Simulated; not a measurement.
# Magnetic state of CuF2 from several starts, part 3 of 3

Wanted: the moments of CuF2 and the energy of each order that was tried.

Plane-wave spin-polarised DFT; first run at PBE with U = 6 eV on Cu d; each input names its own settings.

So far, largest site moment (μB): step 2 (run 1 (ferro ++)) 0.797; step 5 (run 4 (antiferro +−)) 0.779; step 6 (start 5: antiferro q=(1/2,1/2,1/2) +−+−) 0.787; step 7 (start 6: antiferro q=(1/2,0,0) +−−+) 0.778; step 8 (run 7 (antiferro +−)) 0.779.

### 9. Order 8, typed as antiferro q=(0,1/2,0) +−+−

Level of this step: PBE with U = 6 eV on Cu d; plane-wave spin-polarised DFT, collinear, default PAW files, self-consistent single point.

The same order again, its shells started from the orbital state of the lowest run.

File input.yaml:

```yaml
crystal:
  lattice:
    - [3.32, 0.0, 0.0]
    - [0.0, 9.08, 0.0]
    - [-2.7868682953, 0.0, 4.5589330534]
  atoms:
    - { symbol: Cu, position: [0.0, 0.0, 0.0], spin: 1.0 }
    - { symbol: Cu, position: [0.0, 0.5, 0.0], spin: -1.0 }
    - { symbol: Cu, position: [0.0, 0.25, 0.5], spin: 1.0 }
    - { symbol: Cu, position: [0.0, 0.75, 0.5], spin: -1.0 }
    - { symbol: F, position: [0.256, 0.15, 0.3] }
    - { symbol: F, position: [0.256, 0.65, 0.3] }
    - { symbol: F, position: [0.744, 0.4, 0.2] }
    - { symbol: F, position: [0.744, 0.9, 0.2] }
    - { symbol: F, position: [0.744, 0.35, 0.7] }
    - { symbol: F, position: [0.744, 0.85, 0.7] }
    - { symbol: F, position: [0.256, 0.1, 0.8] }
    - { symbol: F, position: [0.256, 0.6, 0.8] }
magnetization:
  spin_polarized: true
kpoints:
  mp_grid: { grid: [8, 3, 6] }
hamiltonian:
  xc: pbe
  hubbard:
    occupation_matrices:
      a0_more:
        matrix:
          - [0.9958, 0.0002, 0.0013, 0.0005, 0.0007]
          - [0.0002, 0.9934, -0.0002, -0.0013, -0.0026]
          - [0.0013, -0.0002, 0.9929, -0.0021, 0.0007]
          - [0.0005, -0.0013, -0.0021, 0.9953, -0.0004]
          - [0.0007, -0.0026, 0.0007, -0.0004, 0.9936]
      a0_less:
        matrix:
          - [0.9559, 0.0641, 0.129, 0.0701, 0.0662]
          - [0.0641, 0.8924, -0.2014, -0.1109, -0.1066]
          - [0.129, -0.2014, 0.5933, -0.2209, -0.2052]
          - [0.0701, -0.1109, -0.2209, 0.8767, -0.1124]
          - [0.0662, -0.1066, -0.2052, -0.1124, 0.8883]
      a1_more:
        matrix:
          - [0.9958, 0.0002, -0.0013, 0.0005, -0.0007]
          - [0.0002, 0.9934, 0.0002, -0.0013, 0.0026]
          - [-0.0013, 0.0002, 0.9929, 0.0021, 0.0007]
          - [0.0005, -0.0013, 0.0021, 0.9953, 0.0004]
          - [-0.0007, 0.0026, 0.0007, 0.0004, 0.9936]
      a1_less:
        matrix:
          - [0.9559, 0.0641, -0.129, 0.0701, -0.0662]
          - [0.0641, 0.8924, 0.2014, -0.1109, 0.1066]
          - [-0.129, 0.2014, 0.5933, 0.2209, -0.2052]
          - [0.0701, -0.1109, 0.2209, 0.8767, 0.1124]
          - [-0.0662, 0.1066, -0.2052, 0.1124, 0.8883]
    sites:
      - { site: 0, l: d, u_eff: 6.0, starting_ns: [{ spin: up, occupation_matrix: a0_more }, { spin: down, occupation_matrix: a0_less }] }
      - { site: 1, l: d, u_eff: 6.0, starting_ns: [{ spin: up, occupation_matrix: a0_less }, { spin: down, occupation_matrix: a0_more }] }
      - { site: 2, l: d, u_eff: 6.0, starting_ns: [{ spin: up, occupation_matrix: a1_more }, { spin: down, occupation_matrix: a1_less }] }
      - { site: 3, l: d, u_eff: 6.0, starting_ns: [{ spin: up, occupation_matrix: a1_less }, { spin: down, occupation_matrix: a1_more }] }
scf:
  occupations: { method: fermi_dirac, width: 0.02 }
  lower_state_search: "off"
checkpoint:
  write: ground.run
  compress: false
  write_wavefunctions: false
  write_every: 100000
```

Launch:

```
dft run input.yaml --threads 4 --pin off --max-ram 8192MiB --backend cpu --events-out ev --progress --plain --runs-dir out
```

Numbers of over 12 decimals in the logs are rounded to 6 here.

What it wrote:

```text
[...]
Crystal: 12 atoms, lattice volume = 137.432 Å³
Basis set: ecut = 420 eV, 2689 PW (Γ)
Bands: 82, of which v1, the nominal top of the filled ones, is band 66 counted from 1 (65 counted from 0)
Symmetry: 2 space group operations
[...]
k-points: 52 of 144 (time reversal used)
[...]
Starting moments: Σ|m| = 4 μB on 4 of 12 sites
[...]
Free energy (F): -32960.163611 eV
[...]
Internal energy: -32960.163611 eV  (E = F + TS)
E sigma→0 (E₀):  -32960.163611 eV
Fermi energy:    6.028678 eV
[...]
--- Specified on-site occupations, and those of the state reported ---
  electrons in the specified blocks: 36.7104 specified, 36.6963 found
[...]
Occupation matrices written to <dir>
[key lines of the parts left out:]
SCF converged after 15 iterations
Magnetization: 0.0000 μB (66.0000 up, 66.0000 down)
```

Wall time 17 s (4 threads of Intel Xeon Platinum 8488C (Sapphire Rapids), shared host); peak memory 1.1 GiB.

The run ends antiferromagnetic, with moments up to 0.787 μB, 4.32 meV an atom below the first run in free energy.

It ends on the same state as the earlier run of this order.

### 10. Order 9, typed as antiferro q=(1/2,1/2,1/2) +−+−

An open shell under U can end in several orbital states, so this order is run again from the occupation matrices of the lowest run so far.

input.yaml, the sections that differ from step 9:

```yaml
crystal:
  lattice:
    - [6.64, 0.0, 0.0]
    - [3.32, 4.54, 0.0]
    - [0.5331317047, 0.0, 4.5589330534]
  atoms:
    - { symbol: Cu, position: [0.0, 0.0, 0.0], spin: 1.0 }
    - { symbol: Cu, position: [0.5, 0.0, 0.0], spin: -1.0 }
    - { symbol: Cu, position: [0.5, 0.5, 0.5], spin: 1.0 }
    - { symbol: Cu, position: [0.0, 0.5, 0.5], spin: -1.0 }
    - { symbol: F, position: [0.828, 0.3, 0.3] }
    - { symbol: F, position: [0.328, 0.3, 0.3] }
    - { symbol: F, position: [0.872, 0.8, 0.2] }
    - { symbol: F, position: [0.372, 0.8, 0.2] }
    - { symbol: F, position: [0.672, 0.7, 0.7] }
    - { symbol: F, position: [0.172, 0.7, 0.7] }
    - { symbol: F, position: [0.628, 0.2, 0.8] }
    - { symbol: F, position: [0.128, 0.2, 0.8] }
kpoints:
  mp_grid: { grid: [4, 5, 5] }
# magnetization, hamiltonian, scf, checkpoint: as in step 9
```

What it wrote:

```text
[...]
Crystal: 12 atoms, lattice volume = 137.432 Å³
Basis set: ecut = 420 eV, 2697 PW (Γ)
Bands: 82, of which v1, the nominal top of the filled ones, is band 66 counted from 1 (65 counted from 0)
Symmetry: 2 space group operations
[...]
k-points: 51 of 100
[...]
Starting moments: Σ|m| = 4 μB on 4 of 12 sites
[...]
Free energy (F): -32960.161911 eV
[...]
Internal energy: -32960.161911 eV  (E = F + TS)
E sigma→0 (E₀):  -32960.161911 eV
Fermi energy:    6.048530 eV
[...]
--- Specified on-site occupations, and those of the state reported ---
  electrons in the specified blocks: 36.7104 specified, 36.6950 found
[...]
Occupation matrices written to <dir>
[key lines of the parts left out:]
SCF converged after 16 iterations
Magnetization: 0.0000 μB (66.0000 up, 66.0000 down)
```

Wall time 19 s (4 threads); peak memory 1.3 GiB.

The run ends antiferromagnetic, with moments up to 0.787 μB, 4.17 meV an atom below the first run in free energy.

It ends on the same state as the earlier run of this order.

### 11. Start 10: antiferro q=(0,1/2,1/2) +−+−

An open shell under U can end in several orbital states, so this order is run again from the occupation matrices of the lowest run so far.

input.yaml, the sections that differ from step 10:

```yaml
crystal:
  lattice:
    - [3.32, 0.0, 0.0]
    - [0.0, 9.08, 0.0]
    - [-2.7868682953, 4.54, 4.5589330534]
  atoms:
    - { symbol: Cu, position: [0.0, 0.0, 0.0], spin: 1.0 }
    - { symbol: Cu, position: [0.0, 0.5, 0.0], spin: -1.0 }
    - { symbol: Cu, position: [0.0, 0.0, 0.5], spin: 1.0 }
    - { symbol: Cu, position: [0.0, 0.5, 0.5], spin: -1.0 }
    - { symbol: F, position: [0.256, 0.0, 0.3] }
    - { symbol: F, position: [0.256, 0.5, 0.3] }
    - { symbol: F, position: [0.744, 0.3, 0.2] }
    - { symbol: F, position: [0.744, 0.8, 0.2] }
    - { symbol: F, position: [0.744, 0.0, 0.7] }
    - { symbol: F, position: [0.744, 0.5, 0.7] }
    - { symbol: F, position: [0.256, 0.7, 0.8] }
    - { symbol: F, position: [0.256, 0.2, 0.8] }
kpoints:
  mp_grid: { grid: [8, 3, 6] }
# magnetization, hamiltonian, scf, checkpoint: as in step 10
```

What it wrote:

```text
[...]
Crystal: 12 atoms, lattice volume = 137.432 Å³
Basis set: ecut = 420 eV, 2685 PW (Γ)
Bands: 82, of which v1, the nominal top of the filled ones, is band 66 counted from 1 (65 counted from 0)
Symmetry: 2 space group operations
[...]
k-points: 74 of 144
[...]
Starting moments: Σ|m| = 4 μB on 4 of 12 sites
[...]
Free energy (F): -32960.161287 eV
[...]
Internal energy: -32960.161287 eV  (E = F + TS)
E sigma→0 (E₀):  -32960.161287 eV
Fermi energy:    6.070490 eV
[...]
--- Specified on-site occupations, and those of the state reported ---
  electrons in the specified blocks: 36.7104 specified, 36.6943 found
[...]
Occupation matrices written to <dir>
[key lines of the parts left out:]
SCF converged after 16 iterations
Magnetization: 0.0000 μB (66.0000 up, 66.0000 down)
```

The job ended after 14 s (4 threads; peak memory 1.5 GiB; 55 s of CPU time).

The run ends antiferromagnetic, with moments up to 0.789 μB, 4.12 meV an atom below the first run in free energy.

It ends on the same state as the earlier run of this order.

### 12. Order 11, typed as ferro ++

An open shell under U can end in several orbital states, so this order is run again from the occupation matrices of the lowest run so far.

File input.yaml:

```yaml
crystal:
  lattice:
    - [3.32, 0.0, 0.0]
    - [0.0, 4.54, 0.0]
    - [-2.7868682953, 0.0, 4.5589330534]
  atoms:
    - { symbol: Cu, position: [0.0, 0.0, 0.0], spin: 1.0 }
    - { symbol: Cu, position: [0.0, 0.5, 0.5], spin: 1.0 }
    - { symbol: F, position: [0.256, 0.3, 0.3] }
    - { symbol: F, position: [0.744, 0.8, 0.2] }
    - { symbol: F, position: [0.744, 0.7, 0.7] }
    - { symbol: F, position: [0.256, 0.2, 0.8] }
magnetization:
  spin_polarized: true
kpoints:
  mp_grid: { grid: [8, 6, 6] }
hamiltonian:
  xc: pbe
  hubbard:
    occupation_matrices:
      a0_more:
        matrix:
          - [0.9958, 0.0002, 0.0013, 0.0005, 0.0007]
          - [0.0002, 0.9934, -0.0002, -0.0013, -0.0026]
          - [0.0013, -0.0002, 0.9929, -0.0021, 0.0007]
          - [0.0005, -0.0013, -0.0021, 0.9953, -0.0004]
          - [0.0007, -0.0026, 0.0007, -0.0004, 0.9936]
      a0_less:
        matrix:
          - [0.9559, 0.0641, 0.129, 0.0701, 0.0662]
          - [0.0641, 0.8924, -0.2014, -0.1109, -0.1066]
          - [0.129, -0.2014, 0.5933, -0.2209, -0.2052]
          - [0.0701, -0.1109, -0.2209, 0.8767, -0.1124]
          - [0.0662, -0.1066, -0.2052, -0.1124, 0.8883]
      a1_more:
        matrix:
          - [0.9958, 0.0002, -0.0013, 0.0005, -0.0007]
          - [0.0002, 0.9934, 0.0002, -0.0013, 0.0026]
          - [-0.0013, 0.0002, 0.9929, 0.0021, 0.0007]
          - [0.0005, -0.0013, 0.0021, 0.9953, 0.0004]
          - [-0.0007, 0.0026, 0.0007, 0.0004, 0.9936]
      a1_less:
        matrix:
          - [0.9559, 0.0641, -0.129, 0.0701, -0.0662]
          - [0.0641, 0.8924, 0.2014, -0.1109, 0.1066]
          - [-0.129, 0.2014, 0.5933, 0.2209, -0.2052]
          - [0.0701, -0.1109, 0.2209, 0.8767, 0.1124]
          - [-0.0662, 0.1066, -0.2052, 0.1124, 0.8883]
    sites:
      - { site: 0, l: d, u_eff: 6.0, starting_ns: [{ spin: up, occupation_matrix: a0_more }, { spin: down, occupation_matrix: a0_less }] }
      - { site: 1, l: d, u_eff: 6.0, starting_ns: [{ spin: up, occupation_matrix: a1_more }, { spin: down, occupation_matrix: a1_less }] }
scf:
  occupations: { method: fermi_dirac, width: 0.02 }
  lower_state_search: "off"
checkpoint:
  write: ground.run
  compress: false
  write_wavefunctions: false
  write_every: 100000
```

What it wrote:

```text
[...]
Crystal: 6 atoms, lattice volume = 68.716 Å³
Basis set: ecut = 420 eV, 1353 PW (Γ)
Bands: 41, of which v1, the nominal top of the filled ones, is band 33 counted from 1 (32 counted from 0)
Symmetry: 4 space group operations
[...]
k-points: 104 of 288
[...]
Starting moments: Σ|m| = 2 μB on 2 of 6 sites
[...]
Free energy (F): -16480.055912 eV
[...]
Internal energy: -16480.055912 eV  (E = F + TS)
E sigma→0 (E₀):  -16480.055912 eV
Fermi energy:    6.028723 eV
[...]
--- Specified on-site occupations, and those of the state reported ---
  electrons in the specified blocks: 18.3552 specified, 18.3390 found
[...]
Occupation matrices written to <dir>
[key lines of the parts left out:]
SCF converged after 17 iterations
Magnetization: 2.0000 μB (34.0000 up, 32.0000 down)
```

Elapsed: 10 s, on 4 threads; peak memory 0.77 GiB.

The run ends ferromagnetic, with moments up to 0.797 μB.

It ends on the same state as the earlier run of this order.

### 13. Ranking

Lowest of the starts tried; no proof of the ground state. Ranking, by row:

| typed order | final state | order kept | energy over the lowest (meV an atom) | energy (meV a magnetic atom) | largest moment (μB) | net moment (μB a cell) | atoms |
| --- | --- | --- | --- | --- | --- | --- | --- |
| antiferro q=(1/2,0,0) +--+ | antiferromagnetic | yes | 0 | 0 | 0.778 | 0 | 12 |
| antiferro +- | antiferromagnetic | yes | 0.694 | 2.082 | 0.779 | 0 | 6 |
| antiferro q=(0,1/2,0) +-+- | antiferromagnetic | yes | 3.869 | 11.61 | 0.787 | 0 | 12 |
| antiferro q=(1/2,1/2,1/2) +-+- | antiferromagnetic | yes | 4.011 | 12.03 | 0.787 | 0 | 12 |
| antiferro q=(0,1/2,1/2) +-+- | antiferromagnetic | yes | 4.063 | 12.19 | 0.789 | 0 | 12 |
| ferro ++ | ferromagnetic | yes | 8.185 | 24.55 | 0.797 | 2 | 6 |

### 14. Against a Heisenberg model

Couplings from a run on the lowest state (constrained moments), the nearest shells, then any above a tenth of the largest J:

| pair | distance (Å) | mean J (meV) | range within the shell (meV) |
| --- | --- | --- | --- |
| Cu–Cu | 3.32 | 0.0999 | 0 |
| Cu–Cu | 3.51 | -2.80 | 0 |
| Cu–Cu | 3.75 | 0.113 | 0 |
| Cu–Cu | 4.54 | 0.0592 | 0 |
| Cu–Cu | 4.59 | -2.6e-4 | 0 |
| Cu–Cu | 5.34 | -0.0765 | 0 |
| Cu–Cu | 5.62 | -0.0567 | 0.11 |
| Cu–Cu | 5.71 | 0.00718 | 0 |

With E = −Σ J e·e over ordered pairs, summed pair by pair out to 9.18 Å, the orders cost (meV a magnetic atom):

| typed order | self-consistent | from the couplings |
| --- | --- | --- |
| antiferro q=(1/2,0,0) +--+ | 0.0 | 0.0 |
| antiferro +- | 2.1 | 2.1 |
| antiferro q=(0,1/2,0) +-+- | 11.6 | 11.8 |
| antiferro q=(1/2,1/2,1/2) +-+- | 12.0 | 12.1 |
| antiferro q=(0,1/2,1/2) +-+- | 12.2 | 12.3 |
| ferro ++ | 24.6 | 23.6 |

### 15. Results

```
lowest state found                : antiferromagnetic (typed antiferro q=(1/2,0,0) +−−+)
largest site moment in that state : 0.778 μB
net moment a cell in that state   : 0 μB
next state                        : antiferromagnetic, 2.08 meV a magnetic atom higher
```

In words: Of the runs that finished, the antiferromagnetic state from the start «antiferro q=(1/2,0,0) +−−+» lies lowest, with moments up to 0.778 μB, 2.1 meV a magnetic atom below the next, another antiferromagnetic state. The moments on Cu change by no more than 3 % between the orders, so they keep their size. The couplings rank the orders as the self-consistent runs do; the largest miss is 0.996 meV, on an order at 24.6 meV.

Caveats: The k meshes of the cells are not all equivalent, which blurs small differences. Only 6 distinct end states were reached, which is no proof of the ground state: further patterns and wavevectors are not in the ranking. The cell is a database entry; whether it is the phase that this substance takes at low temperature was not checked, so the results belong to this structure alone. The program's own search for lower states was off in the run that this rests on.

[Logs and program files are shortened in this print: banners, set-up blocks, solver, clock and traceback lines can be left out without a mark of their own.]

[Logs are printed without paths, hosts, clocks, repeated set-up lines and the standing remarks that a program may print on its own settings, such as how far it seeks lower states.]

[Hosts, paths, dates, database ids (printed as entryN), source tags and the programs' standing remarks are cut or masked in the printed files.]

[Where a cell is said to come from a database of computed structures, the database is the Materials Project.]
